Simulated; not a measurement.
Records of electronic-structure calculations.

## Generalised stacking fault on (110) of BePd (80 atoms): cost and accuracy of settings

The cell holds 80 atoms: 40 Be and 40 Pd. Its edges and angles: a = 5.626 Å, b = 7.956 Å, c = 20.002 Å, α = 90.0°, β = 83.9°, γ = 90.0°. It derives from BePd (CsCl-type). CsCl-type BePd (a = 2.813 A), cell with z along [110], 2 x 2 x 5 periods; the third cell vector is tilted by 0.750 of [001] and lengthened by 0 A, so the cell holds one fault; displaced by a Gaussian of 0.01 A. The structure's axis is c.

```
method                      : Kohn-Sham DFT, PBE, PAW (set soft_2), plane waves (and 2 further levels or steps)
program                     : unnamed code
settings of one run         : cutoff 420 eV, 4×3×1 k-mesh, Methfessel-Paxton occupations, smearing width 0.15 eV, threads 4, repeats 1×1×1
cost                        : 6 runs, 12 min in all on 4 threads of Intel Xeon Platinum 8259CL at 2.50GHz (Skylake/Cascade Lake), shared host (the runs of this entry)
notes                       : The program’s warnings: slots ram shed. At 80 atoms the run with support functions low takes roughly 1.4 times the time of plane waves (whose run also made extra analyses, so the like-for-like ratio is larger), in 14 SCF cycles against 9. 32 levels are partly filled, by over 2 % (on the run’s k-points), as in a metal. The geometry was built by rule, was displaced at random and isn’t relaxed at this level: its force components are 0.31 eV/Å r.m.s. The host structure and its lattice constant were typed by rule, without a check against the phase diagram.
free energy per atom        : -3533.3534 eV/atom
density                     : 8.611 g/cm³
pressure                    : 4.203 GPa
r.m.s. force component      : 0.3073 eV/Å
wall time of the 6 DFT runs : 12 min
```

No finished run tests a higher cutoff or a denser k-mesh on its own, so convergence there is open, and in a cell without a clear gap sampling can be the largest error. Of the numerical variants, support functions low (0.20 %) and cutoff 350 eV (0.26 %) stay within 1 % of the reference; cutoff 200 eV (32 %) and Γ point alone (58 %) lie over 1 %. The change to functional RPBE moves the forces by 6.7 meV/Å r.m.s. (2.2 %).

[Logs are printed without paths, hosts, clocks, repeated set-up lines and the standing remarks that a program may print on its own settings, such as how far it seeks lower states.]

[Hosts, paths, dates, database ids (printed as entryN), source tags and the programs' standing remarks are cut or masked in the printed files.]
